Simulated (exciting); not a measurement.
The F K edge of atom 3 in MgF2 (Sellaite), space group P4_2/mnm, with nearest neighbours 3 Mg at 1.98 Å (site symmetry m2m), was computed at 2 levels: exchange and screened direct term (singlet BSE) and independent particles. Common settings: exciting, all-electron LAPW+lo, PBEsol, 3×3×5 shifted k points, 24 conduction bands, |G+q| up to 3 bohr⁻¹, full RPA screening with nempty = 49, Lorentzian half width 0.45 eV.

Energy from the Kohn–Sham onset, core level to the lowest empty state found on the meshes used; all runs on one relative scale:

```
E (eV)  run 1  run 2
  -4.5   0.02   0.07
  -4.0   0.02   0.08
  -3.5   0.02   0.11
  -3.0   0.02   0.14
  -2.5   0.03   0.19
  -2.0   0.03   0.28
  -1.5   0.03   0.47
  -1.0   0.04   1.01
  -0.5   0.05   1.96
   0.0   0.07   2.69
   0.5   0.09   2.67
   1.0   0.14   2.37
   1.5   0.20   2.49
   2.0   0.30   2.20
   2.5   0.36   2.17
   3.0   0.49   1.94
   3.5   0.60   1.75
   4.0   0.69   1.59
   4.5   0.81   1.58
   5.0   1.08   1.54
   5.5   1.18   1.28
   6.0   1.11   1.01
   6.5   1.35   0.77
   7.0   1.63   0.61
   7.5   1.87   0.53
   8.0   2.08   0.50
   8.5   2.36   0.54
   9.0   2.20   0.43
   9.5   1.62   0.36
  10.0   1.46   0.32
  10.5   1.59   0.32
  11.0   1.45   0.38
  11.5   1.11   0.39
  12.0   0.77   0.35
  12.5   0.59   0.31
  13.0   0.58   0.28
  13.5   0.58   0.27
  14.0   0.60   0.33
  14.5   0.65   0.41
  15.0   0.59   0.48
  15.5   0.46   0.56
  16.0   0.47   0.64
  16.5   0.50   0.68
  17.0   0.60   0.53
  17.5   0.69   0.47
  18.0   0.79   0.44
  18.5   0.81   0.45
```

**Question.** Which run is which, and why?

Run 1: independent particles; highest local maximum in the window at 8.7 eV. Run 2: exchange and screened direct term (singlet BSE); highest local maximum in the window at 0.3 eV. The attractive direct term pulls weight down: the curves pass 0.42 at 2.8 and -1.6 eV in the order of the runs. Fine structure above the first lines is partly noise of the 45-point mesh.

Wall times in the study that this comes from, which may hold more runs than are used here (exciting, PBEsol, LAPW, MgF2, 6 atoms, k-mesh 3×3×5), on shared hosts:

| run | empty bands | hardware | runs | wall time |
| --- | --- | --- | --- | --- |
| SCF | – | 4 MPI ranks of Arm Neoverse V2 | 2 | 50 to 56 s each |
| core-level BSE | 24 | 4 MPI ranks of Arm Neoverse V2 | 1 | 8.7 min |
| independent-particle core spectrum, from stored matrix elements | 24 | 4 threads of Arm Neoverse V2 | 1 | 1.5 s |

Each time is that of one step. Some steps read the files of earlier runs, which need not all be listed here.

[Banner, clock and machine lines of the logs are left out without a mark of their own.]

[Logs are printed without paths, hosts, clocks, repeated set-up lines and the standing remarks that a program may print on its own settings, such as how far it seeks lower states.]

[Hosts, paths, dates, database ids (printed as entryN), source tags and the programs' standing remarks are cut or masked in the printed files.]
